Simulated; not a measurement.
# PbI2 (model structure): convergence and level of theory in optics, part 2 of 2

How far do the settings move the optical read-outs of PbI2 (model structure)? The structure is a model built here, which may or may not match a known phase.

DFT, PBE, plane-wave PAW, default files, scalar-relativistic, independent-particle optical response without local fields.

So far. Step 3 (Spectrum): The most distinct maxima of the absorbance of the free sheet, E ∥ x or y lie at 3.95, 7.55 and 19.85 eV, the highest at 3.95 eV.  Step 4 (Spin-orbit coupling): The static polarisability goes from 3.27 to 3.80 Å, the least direct gap goes from 2.88 to 2.00 eV, the onset goes from 2.92 to 2.00 eV and the strongest peak, at 3.93 eV before, now lies at 3.15 eV, at 12 times the base run's time.

## Step 6: Settings drawn wide

Against step 3, at the same geometry, the dispersion term changes.

A run with unusual but legal settings.

Input file input.yaml:

```yaml
crystal:
  lattice:
    - [4.6677666308, 0.0, 0.0]
    - [-2.3338833154, 4.0424044812, 0.0]
    - [0.0, 0.0, 18.73]
  atoms:
    - { symbol: Pb, position: [0.3333333333, 0.6666666667, 0.5] }
    - { symbol: I, position: [0.0, 0.0, 0.5995449117] }
    - { symbol: I, position: [0.6666666667, 0.3333333333, 0.4004550883] }
kpoints:
  mp_grid: { grid: [7, 7, 1] }
scf:
  occupations: { method: fixed }
hamiltonian:
  xc: pbe
  pseudopotentials: { kind: paw }
  dispersion: d3bj
output:
  optics:
    e_range: [0, 20]
    de: 0.05
    sigma: 0.1
    nscf_kmesh: { grid: [12, 12, 1] }
    bands: { spectra_wanted_up_to: 20 }
```

At fixed geometry an added dispersion term changes energy, forces and stress only.

On the command line:

```
> dft run input.yaml --threads 4 --pin off --max-ram 8192MiB --backend cpu --events-out ev --progress --plain --runs-dir out
```

Numbers of over 12 decimals in the logs are rounded to 6 here.

The log of the run:

```text
[...]
Crystal: 3 atoms, lattice volume = 353.416 Å³
Basis set: ecut = 420 eV, 6873 PW (Γ)
Bands: 29, of which v1, the nominal top of the filled ones, is band 24 counted from 1 (23 counted from 0)
[...]
k-points: 8 of 49
[...]
SCF 1 converged in 9 iterations: F = -26934.859882 eV  dr2 = 3.62e-12
[...]
SCF converged after 9 iterations
Free energy (F): -26934.859882 eV
[...]
Fermi energy:    -2.464670 eV
[...]
(head of the table of spectra)
# eps_inf(xx yy zz) = 3.191620 3.191620 2.885071
# eps_inf_bands = all
# eps_inf_summed_bands(xx yy zz) = 3.170899 3.170899 2.864354
# eps_inf_completed(xx yy zz) = 3.191620 3.191620 2.885071
# k_sum = mesh_cells
# eps2_relative_error = 0.0011
# eps_inf_relative_error = 0.0038
# f_sum_n_eff(xx yy zz) = 35.090422 35.090422 35.060078 of n_electrons = 48.000000
# f_sum_n_eff_momentum_only(xx yy zz) = 19.527168 19.527168 19.529297
# n_bands = 128
# n_bands_set_by = photon_energy
# valid_up_to_ev = 27.162847
# evaluated_top_ev = 72.250000
# all_electron_strengths = true
# band_completion = completed
# lanczos_steps = 7
# wanted_up_to_ev = 20.000000
# change_inside_cells = 0.0018 (estimated)
```

Wall time 33 s (4 threads of Intel Xeon Platinum 8488C (Sapphire Rapids), shared host); peak memory 1.8 GiB; 2 min of CPU time.

Numbers from this step:

- static polarisability along x: 3.267 Å
- onset (0.5 % absorbance, or the direct gap if higher): 2.918 eV
- strongest absorbance peak: 3.933 eV
- peak absorbance: 24.37 %
- least direct gap on the mesh: 2.879 eV
- bands summed: 128
- spectra valid up to: 27.16 eV
- program's estimate of the k-sum error in Im epsilon: 0.11 %
- electrons in the f-sum: 35.09

The runs together. Table of absorbance of the free sheet by photon energy; read off at these points:

```
photon energy (eV)  base run (%)  settings drawn wide (%)
              2.50             0                        0
              3.00          1.95                     1.95
              3.50          14.7                     14.7
              4.00          23.8                     23.8
              4.50          16.4                     16.4
              5.00          12.5                     12.5
              5.50          1.25                     1.25
              6.00         0.802                    0.802
              6.50          5.23                     5.23
              7.00          3.51                     3.51
              7.50          16.1                     16.1
              8.00          10.1                     10.1
              8.50          7.66                     7.66
              9.00          7.36                     7.36
              9.50          8.44                     8.44
             10.00          7.88                     7.88
             10.50          8.10                     8.10
             11.00          8.84                     8.84
             11.50          5.26                     5.26
             12.00          4.07                     4.07
             12.50          3.81                     3.81
             13.00          3.28                     3.28
             13.50          2.95                     2.95
             14.00          2.66                     2.66
             14.50          4.01                     4.01
             15.00          5.17                     5.17
             15.50          2.40                     2.40
             16.00          2.63                     2.63
             16.50          1.91                     1.91
             17.00          1.83                     1.83
             17.50          1.45                     1.45
             18.00          1.36                     1.36
             18.50          1.47                     1.47
             19.00          2.17                     2.17
             19.50          4.08                     4.08
             19.85          7.84                     7.84
             20.00          5.12                     5.12
```

The static polarisability stays at 3.27 Å, the least direct gap stays at 2.88 eV, the onset stays at 2.92 eV and the strongest peak stays at 3.93 eV, at about the same cost.

## Step 7: Functional PBEsol

Another local or semilocal functional on the same cell shows how much of the result is the choice of functional.

This step: DFT, PBEsol, plane-wave PAW, default files, scalar-relativistic, independent-particle optical response without local fields.

input.yaml, as its differences from that of step 6:

```diff
@@ -14,5 +14,4 @@
 hamiltonian:
-  xc: pbe
+  xc: pbesol
   pseudopotentials: { kind: paw }
-  dispersion: d3bj
 output:
```

The log of the run:

```text
[...]
Crystal: 3 atoms, lattice volume = 353.416 Å³
Basis set: ecut = 420 eV, 6873 PW (Γ)
Bands: 29, of which v1, the nominal top of the filled ones, is band 24 counted from 1 (23 counted from 0)
[...]
k-points: 8 of 49
[...]
SCF 1 converged in 9 iterations: F = -26621.284893 eV  dr2 = 6.05e-12
[...]
SCF converged after 9 iterations
Free energy (F): -26621.284893 eV
[...]
Fermi energy:    -2.527708 eV
[...]
(head of the table of spectra)
# eps_inf(xx yy zz) = 3.252626 3.252626 2.918656
# eps_inf_bands = all
# eps_inf_summed_bands(xx yy zz) = 3.231934 3.231934 2.897950
# eps_inf_completed(xx yy zz) = 3.252626 3.252626 2.918656
# k_sum = mesh_cells
# eps2_relative_error = 0.0012
# eps_inf_relative_error = 0.0038
# f_sum_n_eff(xx yy zz) = 35.181465 35.181465 35.139894 of n_electrons = 48.000000
# f_sum_n_eff_momentum_only(xx yy zz) = 19.549892 19.549892 19.548551
# n_bands = 128
# n_bands_set_by = photon_energy
# valid_up_to_ev = 27.205885
# evaluated_top_ev = 72.200000
# all_electron_strengths = true
# band_completion = completed
# lanczos_steps = 7
# wanted_up_to_ev = 20.000000
# change_inside_cells = 0.0016 (estimated)
```

The job ended after 33 s (4 threads; peak memory 1.8 GiB).

Read-outs, printed or worked out from the files:

| Item | Value |
| --- | --- |
| static polarisability along x | 3.358 Å |
| onset (0.5 % absorbance, or the direct gap if higher) | 2.840 eV |
| strongest absorbance peak | 3.862 eV |
| peak absorbance | 24.04 % |
| least direct gap on the mesh | 2.799 eV |
| spectra valid up to | 27.21 eV |
| program's estimate of the k-sum error in Im epsilon | 0.12 % |
| electrons in the f-sum | 35.18 |

The absorbance of the free sheet has structure finer than the step of the table below, so its rows give means over 0.5 eV, whole bins alone (the curve runs from 0 to 20 eV). Peaks (eV: height): base run 3.95: 24.3, 7.55: 16.2, 19.85: 7.84; functional PBEsol 3.85: 24.0, 6.35: 6.54, 7.45: 17.0, 19.75: 7.95.

The runs together. Table of absorbance of the free sheet by photon energy; means over each step:

```
photon energy (eV)  base run (%)  functional PBEsol (%)
               2.0             0                      0
               2.5        2.7e-4                0.00323
               3.0          2.42                   3.31
               3.5          13.7                   15.3
               4.0          22.2                   21.7
               4.5          16.0                   15.6
               5.0          10.5                   9.72
               5.5          1.70                   1.45
               6.0         0.892                   1.07
               6.5          4.17                   4.69
               7.0          3.64                   3.58
               7.5          12.0                   13.2
               8.0          10.8                   10.1
               8.5          7.50                   7.17
               9.0          7.12                   6.99
               9.5          7.95                   7.71
              10.0          7.80                   7.60
              10.5          8.37                   8.13
              11.0          7.83                   7.80
              11.5          5.24                   5.01
              12.0          4.20                   4.06
              12.5          3.83                   3.82
              13.0          3.18                   3.08
              13.5          2.83                   2.80
              14.0          2.85                   2.78
              14.5          3.79                   3.73
              15.0          4.63                   4.63
              15.5          2.76                   2.80
              16.0          2.55                   2.49
              16.5          1.98                   2.02
              17.0          1.76                   1.75
              17.5          1.53                   1.55
              18.0          1.40                   1.40
              18.5          1.42                   1.52
              19.0          2.33                   2.95
              19.5          4.33                   4.96
```

The static polarisability goes from 3.27 to 3.36 Å, the least direct gap goes from 2.88 to 2.80 eV, the onset goes from 2.92 to 2.84 eV and the strongest peak goes from 3.93 to 3.86 eV, at about the same cost.

## Step 8: Open boundary along the normal

Images of the sheet along the normal can still act on each other, so their distance or their coupling is changed.

This step: DFT, PBE, plane-wave PAW, default files, scalar-relativistic, independent-particle optical response without local fields.

input.yaml, as its differences from that of step 7:

```diff
@@ -9,2 +9,3 @@
     - { symbol: I, position: [0.6666666667, 0.3333333333, 0.4004550883] }
+  periodic: [true, true, false]
 kpoints:
@@ -14,3 +15,3 @@
 hamiltonian:
-  xc: pbesol
+  xc: pbe
   pseudopotentials: { kind: paw }
```

The log of the run:

```text
[...]
Crystal: 3 atoms, lattice volume = 589.805 Å³
Basis set: ecut = 420 eV, 11535 PW (Γ)
Bands: 29, of which v1, the nominal top of the filled ones, is band 24 counted from 1 (23 counted from 0)
[...]
k-points: 8 of 49
[...]
SCF 1 converged in 10 iterations: F = -26934.240029 eV  dr2 = 8.93e-13
[...]
SCF converged after 10 iterations
Free energy (F): -26934.240029 eV
[...]
Fermi energy:    -6.471830 eV
[...]
(head of the table of spectra)
# eps_inf(xx yy zz) = 2.313216 2.313216 2.129537
# eps_inf_bands = all
# eps_inf_summed_bands(xx yy zz) = 2.301793 2.301793 2.118080
# eps_inf_completed(xx yy zz) = 2.313216 2.313216 2.129537
# k_sum = mesh_cells
# eps2_relative_error = 0.0011
# eps_inf_relative_error = 0.0038
# f_sum_n_eff(xx yy zz) = 36.362448 36.362448 36.334058 of n_electrons = 48.000000
# f_sum_n_eff_momentum_only(xx yy zz) = 19.744227 19.744227 19.746359
# n_bands = 174
# n_bands_set_by = photon_energy
# valid_up_to_ev = 28.036985
# evaluated_top_ev = 73.300000
# all_electron_strengths = true
# band_completion = completed
# lanczos_steps = 6
# wanted_up_to_ev = 20.000000
# change_inside_cells = 0.0010 (estimated)
```

Wall time 69 s (4 threads); peak memory 2.5 GiB.

Numbers from this step:

```
static polarisability along x                         : 3.267 Å
onset (0.5 % absorbance, or the direct gap if higher) : 2.918 eV
strongest absorbance peak                             : 3.933 eV
peak absorbance                                       : 24.37 %
least direct gap on the mesh                          : 2.879 eV
bands summed                                          : 174
spectra valid up to                                   : 28.04 eV
program's estimate of the k-sum error in Im epsilon   : 0.11 %
electrons in the f-sum                                : 36.36
```

The absorbance of the free sheet has structure finer than the step of the table below, so its rows give means over 1 eV, whole bins alone (the curve runs from 0 to 20 eV). Peaks (eV: height): base run 4.0: 24.3, 7.5: 16.2, 19.9: 7.84; open boundary along the normal 4.0: 24.3, 7.5: 16.4, 11.1: 9.50, 19.9: 7.80.

The runs together. Absorbance of the free sheet against photon energy; means over each step:

```
photon energy (eV)  base run (%)  open boundary along the normal (%)
                 2             0                                   0
                 3          3.52                                3.52
                 4          19.6                                19.6
                 5          9.78                                9.78
                 6          1.81                                1.80
                 7          5.22                                5.19
                 8          11.1                                11.1
                 9          7.28                                7.10
                10          7.98                                8.09
                11          7.38                                7.45
                12          4.41                                4.26
                13          3.12                                3.18
                14          3.04                                3.08
                15          4.08                                4.07
                16          2.41                                2.41
                17          1.73                                1.71
                18          1.41                                1.43
                19          2.57                                2.59
```

The static polarisability stays at 3.27 Å, the least direct gap stays at 2.88 eV, the onset stays at 2.92 eV and the strongest peak stays at 3.93 eV, at 2.1 times the base run's time.

## Step 9: The ladder

Missteps, static runs and runs along another axis are left out of this table.

Times are for 4 threads of Intel Xeon Platinum 8488C (Sapphire Rapids), shared host. The runs compared:

```
no.                             run  static polarisability along x (Å)  onset (0.5 % absorbance, or the direct gap if higher) (eV)  least direct gap on the mesh (eV)  strongest absorbance peak (eV)     time  memory (GiB)
  1                        spectrum                              3.267                                                       2.918                              2.879                           3.933     32 s           1.8
  2             spin-orbit coupling                              3.803                                                       2.001                              2.001                           3.152  6.2 min           4.4
  3             settings drawn wide                              3.267                                                       2.918                              2.879                           3.933     33 s           1.8
  4               functional PBEsol                              3.358                                                       2.840                              2.799                           3.862     33 s           1.8
  5  open boundary along the normal                              3.267                                                       2.918                              2.879                           3.933     69 s           2.5
```

## Step 10: Summary of results

```yaml
static_polarisability_along_x: 3.27 Å
onset_0p5_absorbance_or_the_direct_gap_if_higher: 2.92 eV
strongest_absorbance_peak: 3.93 eV
peak_absorbance: 24.4 %
```

**Reading.** The static polarisability, missteps apart, moves most in “spin-orbit coupling” (+16 %) and “functional PBEsol” (+3 %). It changes by under 1 % in “open boundary along the normal” and “settings drawn wide”. In the base run the highest peak of the absorbance is 24.4 % of normally incident light, at 3.93 eV (E ∥ x, up to 20 eV). Across the runs of step 9 the static polarisability along x runs from 3.27 Å (open boundary along the normal) to 3.80 Å (spin-orbit coupling), while the wall time spans a factor of 12. Excitons and phonon-assisted transitions are missing, and so are local fields; PBE gaps are as a rule too small, which pulls the onset down and the polarisability up, while the missing spin-orbit coupling works the other way with such heavy atoms. In the base run ε includes the program's bounded estimate of what the bands above those summed add. Spin-orbit coupling is left out of the base run although heavy atoms are present. In the base run the cell is 18.7 Å high, and the in-plane polarisability is (ε − 1) times that height over 4π; a run in another cell uses its own height.

[Logs are printed without paths, hosts, clocks, repeated set-up lines and the standing remarks that a program may print on its own settings, such as how far it seeks lower states.]

[Hosts, paths, dates, database ids (printed as entryN), source tags and the programs' standing remarks are cut or masked in the printed files.]
